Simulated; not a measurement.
**Electron–phonon scattering in YbAs (Fm-3m)**

Symmetry: Fm-3m, No. 225, cubic system. The conventional cell has a = 5.806 Å, b = 5.806 Å, c = 5.806 Å, α = 90.00°, β = 90.00°, γ = 90.00°. Yb has 6 As at 2.90 Å nearest. Nearest to As lie 6 Yb at 2.90 Å. Farther neighbours are not listed.

```
method                                          : DFT PBE, scalar-relativistic, plane waves, PAW
program                                         : unnamed code
settings of one run                             : cutoff 420 eV, 12×12×12 k-mesh, Methfessel-Paxton occupations, smearing width 0.2 eV, 16×16×16 scattering mesh, 4×4×4 q-mesh
cost                                            : 7 runs, 24 min in all on 4 threads of Arm Neoverse V2, shared host (the runs of this entry)
notes                                           : By the run’s own test, which takes the component that moves most, the resistivity at 300 K moves by 9 % between its two finest scattering meshes, so it is not converged. In the run quoted no mode is imaginary at the wavevectors of the 4×4×4 mesh; wavevectors off that mesh are interpolated. Only scattering by harmonic phonons counts; impurities, grain boundaries and thermal expansion are left out. The 4f states of Yb are treated as bands, without U; where they hold local moments or sit near the Fermi level, these numbers describe another metal than the real one.
run                                             : PBE, q 4×4×4, k 12×12×12, scattering 16×16×16
coupling constant λ                             : 0.164
log mean phonon energy ħω_log                   : 12.4 meV
states at the Fermi level                       : 1.71 states/eV/spin/cell
resistivity at 300 K                            : 12.5 μΩ cm
Drude plasma energy                             : 3.99 eV
resistivity times mean free path                : 9.46 × 10⁻¹⁶ Ω m²
Hall coefficient at 300 K                       : 26 × 10⁻¹¹ m³/C
change between its two finest scattering meshes : λ 20 %, resistivity at 300 K 9 %
time of that run                                : 17 min
```

On the last rung that gave a resistivity at the base settings (q 4×4×4, k 12×12×12, scattering 16×16×16), YbAs (Fm-3m) has λ = 0.16 and a phonon-limited resistivity of 12.5 μΩ cm at 300 K. The Sommerfeld coefficient follows from γ = (π²/3) k_B² N(E_F)(1 + λ) with both spins counted, 9.36 with the factor and 8.04 without (mJ/(mol K²), run with q 4×4×4, k 12×12×12, scattering 16×16×16).

[Logs are printed without paths, hosts, clocks, repeated set-up lines and the standing remarks that a program may print on its own settings, such as how far it seeks lower states.]

[Hosts, paths, dates, database ids (printed as entryN), source tags and the programs' standing remarks are cut or masked in the printed files.]
